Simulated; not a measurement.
# A hole started on a pair of F atoms pulled together in BaF2 (Fm-3m), part 2 of 2

Question: is an added hole in BaF2 (Fm-3m) a free carrier or a small polaron? The trial puts it on a pair of F atoms pulled together. The model is a cell of 135 host atoms; several levels of theory are compared, with their cost.

Plane-wave PAW DFT, HSE06; relaxation of all atoms of a supercell at fixed charge in a uniform background.

So far. Step 2 (Relaxation with the hole, HSE06): Largest moments: 0.48 μB on F9, 0.48 μB on F68 and 0.00 μB on Ba67. The sizes of the moments in the atoms' spheres add to about 1.0 μB, shared by 2.1 atoms in effect, 99 % of it within 3.2 Å of the largest: the carrier is localised at or next to the trial site. Step 3 (The states that it is compared with): The hole binds F9 and F68 into a pair, 3.12 Å apart without it and 1.96 Å with it.

In doubt: the hybrid run may have settled on a false gap or state (in some of the runs), so the values of those runs are not to be relied on.

## (4) States in the gap, HSE06

Level of this step: plane-wave PAW DFT, HSE06; single point of a supercell at fixed charge in a uniform background.

A single point on the relaxed atoms asks for the levels and how far each is spread.

File qp1_M1_trap.hyb/input.yaml:

```yaml
crystal:
  checkpoint: "../qp1_M1_trap.hrelax_smeared.run"
  host: checkpoint
total_charge: 1
basis:
  ecutwfc: 420
  xc_grid: 2
hamiltonian:
  xc: hse06
kpoints:
  mp_grid: { grid: [1, 1, 1] }
magnetization:
  spin_polarized: true
  initial_magnetization: 1
  spin_locking: { lock_magnetization: hard }
scf:
  occupations: { method: fermi_dirac, width: 0.01 }
  max_iter: 60
output:
  forces: true
  charged_corrections:
    epsilon: 2.37
    static_epsilon: 10.09
    defect_position: [0.333333, 0.333333, 0.5]
  eigenvalues: true
  eigenstates: { localisation: true }
  efg: {}
checkpoint:
  read: "../qp1_M1_trap.hrelax_smeared.run"
  write: "../qp1_M1_trap.hyb.run"
  compress: false
  write_wavefunctions: true
  write_every: 100000
```

Command:

```
dft run input.yaml --threads 32 --pin off --max-ram 131891MiB --backend cuda --events-out ev --progress --plain --runs-dir out
```

Numbers of over 12 decimals in the logs are rounded to 6 here.

The log of the run:

```text
[...]
crystal.checkpoint: the structure is that of <dir>, a `relax` run, at its step 8: its result, under hse06 at a charge of 1 e; 135 atoms read, 2 with a starting moment; crystal.structure_sha256 for this input is
Ba: output.efg is read without spin–orbit coupling, which moves field gradients at and beside such atoms by some per cent and up to a factor of two; PAW files take it under magnetization.noncollinear and magnetization.spin_orbit
[...]
device memory: the entry about to start is reckoned to put 15.2 GiB on a device that reports 182.5 GiB free
GPU FFT provider: cuFFT
GPU libraries: cuBLAS 13.8.1, cuFFT 12.4.0, cuSOLVER 12.3.2
GPU matrix products: emulated (plane waves: as basis.precision tells), large ones in fixed point in workspaces of 1.00 GiB
Crystal: 135 atoms, lattice volume = 2739.655 Å³
Basis set: ecut = 420 eV, 53521 PW (Γ), exchange–correlation on 180×180×300 points (8 copies of the dense FFT grid, shifted against one another)
Bands: 675, of which v1, the nominal top of the filled ones, is band 540 counted from 1 (539 counted from 0)
Symmetry: 1 space group operations
[...]
k-points: 1
[...]
Stability of the state it starts from, as read at its close in the collinear treatment: not read, because the functional holds exact exchange (a hybrid, or Hartree-Fock), whose exchange loop this test does not read (fock_operator); its run was given moments
[...]
GPU buffer pool allocated for 1215000 grid points (all kernels)
GPU transforms: local potential and band sums: pruned to the plane-wave sphere, on 90×90×150
[...]
hybrid outer 1: dexx = +1.546e-11 eV, tail = 1.71e-9 eV
[...]
SCF 2 converged in 2 iterations: F = -340964.980442 eV  dr2 = 2.34e-10
[...]
this state was not tested for a lower state beside it, because the functional holds exact exchange (a hybrid, or Hartree-Fock), whose exchange loop this test does not read (fock_operator); [...]
[...]
Magnetization: 1.0000 μB (540.0000 up, 539.0000 down)
Absolute magnetization: 1.1454 μB (∫|ρ↑−ρ↓|, with the PAW one-centre terms)
[...]
Per-site moments (μB) at R_I (Å): [(3.477545941569413e-8, 1.112951), (4.4339728070874064e-8, 1.112043), (1.3467435625811879e-7, 1.096169), [... 6 left out ...]
Free energy (F): -340964.980442 eV
[...]
Internal energy: -340964.980442 eV  (E = F + TS)
E sigma→0 (E₀):  -340964.980442 eV
Fermi energy:    2.779171 (↑ 5.721202, ↓ 2.775734) eV
[...]
--- Forces (eV/Å), atoms counted from 1 ---
  atom   1  Ba    -0.00188360    -0.00015562    -0.00166721
  atom   2  F      0.00002470     0.00021694     0.00105145
  [... 4 atoms left out ...]
  [... 129 more lines of this table ...]
  max |Σ_I F_I| component: 2.51e-5 eV/Å
--- PAW observables at the nuclei: V_zz in 10²¹ V/m², potentials from the cell's mean, atoms counted from 1 ---
  [...]
--- Charged-cell corrections in eV (Makov–Payne, q = +1.000 e, ε = 2.370 of the electrons, 10.090 with the ions) ---
[...]
E_corr1          = +0.588940  (monopole, q²α_M/2εL)
  F Makov-Payne    = n/a  (the rows are of the electrons' constant alone; dft place-levels tells what screens the charge)
[...]
--- Band table (eV) ---
[...]
```

Elapsed: 33 s, on 1 × NVIDIA GB200 with 32 threads of Arm Neoverse V2, shared host; peak memory 4.6 GiB; 5.3 min of CPU time.

Reading the cycles: dr2 is the Hartree energy of the density residual (eV), the measure of convergence; HF is the Harris–Foulkes estimate of the energy, which meets the free energy F at convergence.

States next to the filling edge at the first k-point, on the run's own zero (eigenstates.tsv). The participation number counts the atoms that a state is spread over, of 135; bands count from 0.

| spin | band | energy (eV) | occupation | participation | largest share on | share |
| --- | --- | --- | --- | --- | --- | --- |
| down | 533 | 1.386 | 1.00 | 23.7 | F90 | 0.08 |
| down | 534 | 1.395 | 1.00 | 55.2 | F108 | 0.03 |
| down | 535 | 1.399 | 1.00 | 42.4 | F122 | 0.04 |
| down | 536 | 1.402 | 1.00 | 38.9 | F108 | 0.05 |
| down | 537 | 1.402 | 1.00 | 50.9 | F135 | 0.05 |
| down | 538 | 1.403 | 1.00 | 33.9 | F122 | 0.08 |
| down | 539 | 4.133 | 0.00 | 2.1 | F9 | 0.48 |
| down | 540 | 10.030 | 0.00 | 118.5 | F66 | 0.01 |
| down | 541 | 10.752 | 0.00 | 68.3 | F66 | 0.03 |
| down | 542 | 10.782 | 0.00 | 78.8 | Ba70 | 0.03 |
| down | 543 | 10.783 | 0.00 | 96.7 | Ba67 | 0.03 |
| up | 534 | 1.386 | 1.00 | 23.7 | F90 | 0.08 |
| up | 535 | 1.395 | 1.00 | 55.1 | F108 | 0.03 |
| up | 536 | 1.399 | 1.00 | 42.0 | F122 | 0.04 |
| up | 537 | 1.402 | 1.00 | 39.2 | F78 | 0.05 |
| up | 538 | 1.402 | 1.00 | 51.1 | F135 | 0.05 |
| up | 539 | 1.403 | 1.00 | 33.9 | F122 | 0.08 |
| up | 540 | 10.024 | 0.00 | 117.0 | F68 | 0.02 |
| up | 541 | 10.744 | 0.00 | 71.8 | F66 | 0.03 |
| up | 542 | 10.763 | 0.00 | 92.2 | Ba70 | 0.03 |
| up | 543 | 10.775 | 0.00 | 71.6 | Ba67 | 0.03 |
| up | 544 | 10.809 | 0.00 | 81.0 | Ba67 | 0.03 |

Under HSE06 at the zone centre alone, the highest filled state is spin up, spread over 34 of 135 atoms, and the lowest empty one, 2.73 eV above it, is spin down, spread over 2 of 135 atoms.

The largest moments in the atoms' spheres: F9 0.48, F68 0.48, Ba67 0.00, Ba70 0.00, F11 0.00, F66 0.00 μB.

Isotropic hyperfine couplings from the contact spin densities (Fermi contact term with core polarisation, no dipolar part), the largest:

| atom | isotope | distance from the centre (Å) | contact spin density (e/Å³) | A (MHz) |
| --- | --- | --- | --- | --- |
| F68 | 19F | 0.98 | 0.888 | 553.8 |
| F9 | 19F | 0.98 | 0.888 | 553.8 |
| Ba67 | 137Ba | 2.52 | -0.150 | -11.1 |
| Ba70 | 137Ba | 2.52 | -0.150 | -11.1 |
| F11 | 19F | 4.48 | 0.00159 | 1.0 |
| F66 | 19F | 4.47 | 0.00157 | 1.0 |
| F65 | 19F | 4.81 | -0.00133 | -0.8 |
| F12 | 19F | 4.81 | -0.00132 | -0.8 |
| F71 | 19F | 4.80 | -0.00130 | -0.8 |
| F6 | 19F | 4.81 | -0.00130 | -0.8 |

Uncorrected and at zero smearing, the relaxed cell lies 0.70 eV below the carrier in the undistorted cell.

This is not yet the binding energy: the image correction is missing, and with exact exchange at one k-point the spread carrier of the reference is itself shifted by a finite-cell term.

## (5) Placing the level against the band edges

A charged cell interacts with its images and has another zero of potential than the host, so place-levels corrects and aligns it with a run of the defect-free crystal.

File levels.hyb.yaml:

```yaml
host:
  run: host.hyb.run
states: [qp1_M1_trap.hyb.run, q0_ideal.hyb.run, q0_M2_trap.hyb.run]
geometry_from:
  qp1_M1_trap.hyb.run: qp1_M1_trap.hrelax_smeared.run
  q0_ideal.hyb.run: q0_ideal.hrelax.run
  q0_M2_trap.hyb.run: q0_M2_trap.hrelax_smeared.run
  host.hyb.run: host.hrelax.run
chemical_potentials: {}
```

Command:

```
dft place-levels levels.hyb.yaml -- --threads 32 --pin off --max-ram 131891MiB
```

The log of the run:

```text
[...]
(+1/0) 0.543 eV above the valence edge, 8.111 eV under the conduction edge
formation energy of charge +1: -0.543 eV with the Fermi level at the valence edge
formation energy of charge 0: -0.000 eV with the Fermi level at the valence edge
  edges by hse06, gap 8.654 eV; the host is sampled to repeats of 13.25 Å
  the defect's cells are sampled to repeats of 13.25 Å, like sampling
  charge +1: -340964.8363 eV with its correction of +0.144 eV, at epsilon 10.09, aligned at sites: +0.0058 eV, mean over 73 atomic sites at or beyond 6.62 Å from the defect at [0.3333, 0.3333, 0.5000], with +0.000000 for the charge's moments and without [...]
  charge +1: by its spins about the atoms it stands at 0.333 0.333 0.500, with an rms radius of about 1.6 Å (0.9 0.9 0.9 Å across the planes of the cell's vectors)
  charge 0: +0.000 eV for its dipole among its images, +0.000 omitted
  charge 0: states[2] (q0_M2_trap.hyb.run) stands 7.595 eV higher, with a moment of 2.00 μB against 0.00
  of the host: a hybrid's levels can ripple along a path where its exchange mesh is coarse, and an extremum then takes the crest, of which none of its warnings tells: converge the edges in the exchange mesh (kpoints.mp_grid)
  of states[0] (qp1_M1_trap.hyb.run): its only k-point is the zone centre, where a defect's energies can be off by tenths of an eV or more: see "From the zone centre to a mesh" in the quickstart; stability_check_not_made; [...]
  of states[1] (q0_ideal.hyb.run): its only k-point is the zone centre, where a defect's energies can be off by tenths of an eV or more: see "From the zone centre to a mesh" in the quickstart
  of states[2] (q0_M2_trap.hyb.run): its only k-point is the zone centre, where a defect's energies can be off by tenths of an eV or more: see "From the zone centre to a mesh" in the quickstart; [...]
```

It took 0.27 s on 32 threads.

Counted from the neutral cell, this state lies 0.54 eV below a free hole at the valence top.

## (6) Koopmans check

With the atoms held, the hole is filled again. If the energy is linear in the filling of the trapped state, its one-particle level equals the difference of the two total energies; the miss tells whether the cure for self-interaction is too weak or too strong.

vertical.hyb.yaml, as its differences from levels.hyb.yaml of step 5:

```diff
@@ -8,2 +8,7 @@
   host.hyb.run: host.hrelax.run
+  qp1_M1_trap.hyb.at_q0.run: qp1_M1_trap.hrelax_smeared.run
 chemical_potentials: {}
+epsilon: 2.37
+static_epsilon: 10.09
+vertical:
+  - { from: qp1_M1_trap.hyb.run, to: qp1_M1_trap.hyb.at_q0.run, alignment: { sites: { defect_position: [0.333333, 0.333333, 0.5] } } }
```

Command:

```
dft place-levels vertical.hyb.yaml -- --threads 32 --pin off --max-ram 131891MiB
```

The log of the run:

```text
[...]
(+1/0) 0.543 eV above the valence edge, 8.111 eV under the conduction edge
formation energy of charge +1: -0.543 eV with the Fermi level at the valence edge
formation energy of charge 0: -0.000 eV with the Fermi level at the valence edge
vertical +1 to 0: -4.721 eV against the conduction edge, +3.933 eV against the valence edge
  from vertical[0].from (qp1_M1_trap.hyb.run) to vertical[0].to (qp1_M1_trap.hyb.at_q0.run): correction +0.320 eV (with +0.000 eV of the moments' energy among images, +0.000 omitted), at epsilon 2.37, the first's at 10.09; [...]
  one-particle level at charge +1: +2.452 eV over the valence edge, correction -0.287 eV
  of that level: its mesh has one k-point along a cell vector, or a list of points, so that it can be tenths of an eV off: output.eigenstates.nscf_kmesh removes part of the error, and two divisions an axis in kpoints.mp_grid remove most of it
  one-particle level at charge 0: +5.280 eV over the valence edge, correction +0.926 eV
[...]
edges by hse06, gap 8.654 eV; the host is sampled to repeats of 13.25 Å
  the defect's cells are sampled to repeats of 13.25 Å, like sampling
[...]
charge +1: by its potential at epsilon 2.37 it stands at 0.333 0.333 0.500, with an rms radius of about 0.0 Å (0.0 0.0 0.0 Å across the planes of the cell's vectors)
  charge 0: +0.000 eV for its dipole among its images, +0.000 omitted
[...]
of vertical[0].from (qp1_M1_trap.hyb.run): its only k-point is the zone centre, where a defect's energies can be off by tenths of an eV or more: see "From the zone centre to a mesh" in the quickstart; stability_check_not_made; [...]
  of vertical[0].to (qp1_M1_trap.hyb.at_q0.run): its only k-point is the zone centre, where a defect's energies can be off by tenths of an eV or more: see "From the zone centre to a mesh" in the quickstart; [...]
```

The job ended after 0.42 s (32 threads).

For the trial state:

| vertical level from total energies (eV) | its correction (eV) | one-particle level at charge +1 (eV) | at charge 0 (eV) |
| --- | --- | --- | --- |
| 3.93 | 0.32 | 2.45 | 5.28 |

All above the valence top and corrected for the images. The level at charge +1 misses the vertical level by 1.48 eV.

## (7) Relaxing again with PBE

The relaxed structure is now handed to a plain semilocal functional and relaxed again, to see what is left without exact exchange or U. The start is the structure of HSE06.

qp1_M1_trap.semirelax/input.yaml, as its differences from qp1_M1_trap.hyb/input.yaml of step 4:

```diff
@@ -8,3 +8,3 @@
 hamiltonian:
-  xc: hse06
+  xc: pbe
 kpoints:
@@ -24,8 +24,9 @@
     defect_position: [0.333333, 0.333333, 0.5]
-  eigenvalues: true
-  eigenstates: { localisation: true }
-  efg: {}
+relax:
+  f_tol: 0.02
+  max_steps: 60
+  escape_saddle: false
 checkpoint:
   read: "../qp1_M1_trap.hrelax_smeared.run"
-  write: "../qp1_M1_trap.hyb.run"
+  write: "../qp1_M1_trap.semirelax.run"
   compress: false
```

Command:

```
dft run input.yaml --threads 32 --pin off --max-ram 131891MiB --backend cuda --events-out ev --progress --plain --runs-dir out
```

Run time: 13 s. Hardware: 1 × NVIDIA GB200 with 32 threads; peak memory 3.8 GiB.

The relaxation took 7 steps and gained 0.54 eV.

From the single point at the end of this step. The sizes of the moments in the atoms' spheres add to about 1.0 μB, shared by more than 30 atoms in effect: the carrier has spread out.

No level is given here: the program refused to align this charged cell with the host.

## (8) All levels of theory side by side

| level of theory | atoms | gap (eV) | atoms that share the moment | localised | energy against the free hole (eV) | Koopmans miss (eV) | time for the trial state |
| --- | --- | --- | --- | --- | --- | --- | --- |
| HSE06 † | relaxed | 8.65 | 2.1 | yes | -0.54 | -1.48 | 5.3 min |
| PBE | relaxed | - | more than 30 | no | - | - | 20 s |

† Here the hybrid relaxation or its single point carries a warning about the state that it reached (a narrow gap in its semilocal warm-up or between frontier levels), so a lower state with the carrier may exist.

## (9) Summary of results

| Property | Result |
| --- | --- |
| carrier localised (PBE) | no |
| state found, lowest state in doubt (HSE06) | localised |

**Reading.** With HSE06 the hole is localised, shared by F9 and F68, and lies 0.54 eV below the free carrier: a stable small polaron at this level. The hybrid relaxation or its single point carries a warning about the state that it reached (a narrow gap in its semilocal warm-up or between frontier levels), so a lower state with the carrier may exist; the numbers describe the state found. The hole binds F9 and F68 into a pair, 3.12 Å apart without it and 1.96 Å with it (HSE06). The answer hangs on the method: localised after relaxing with HSE06, spread with PBE. Semilocal functionals favour spread carriers, so their answer alone decides nothing. HSE06, the one setting checked, misses the Koopmans condition by 1.48 eV, in the direction of too weak a cure for self-interaction, so trapping is likely understated there. A relaxation step took 36 s with HSE06 and 1.9 s with PBE. The point with the carrier in the undistorted cell ran without the search for lower states. One trial site was relaxed, so another site or form can lie lower. Limits: sampling at the zone centre alone can move energies of charged and open-shell states by tenths of an eV or more in cells of this size; spin–orbit coupling, which can matter with heavy atoms, is left out.

[Logs are printed without paths, hosts, clocks, repeated set-up lines and the standing remarks that a program may print on its own settings, such as how far it seeks lower states.]

[Hosts, paths, dates, database ids (printed as entryN), source tags and the programs' standing remarks are cut or masked in the printed files.]

[For some hosts the program warned that the k-mesh of the response run may be too coarse for force constants and the static dielectric constant; such warnings are not shown here.]
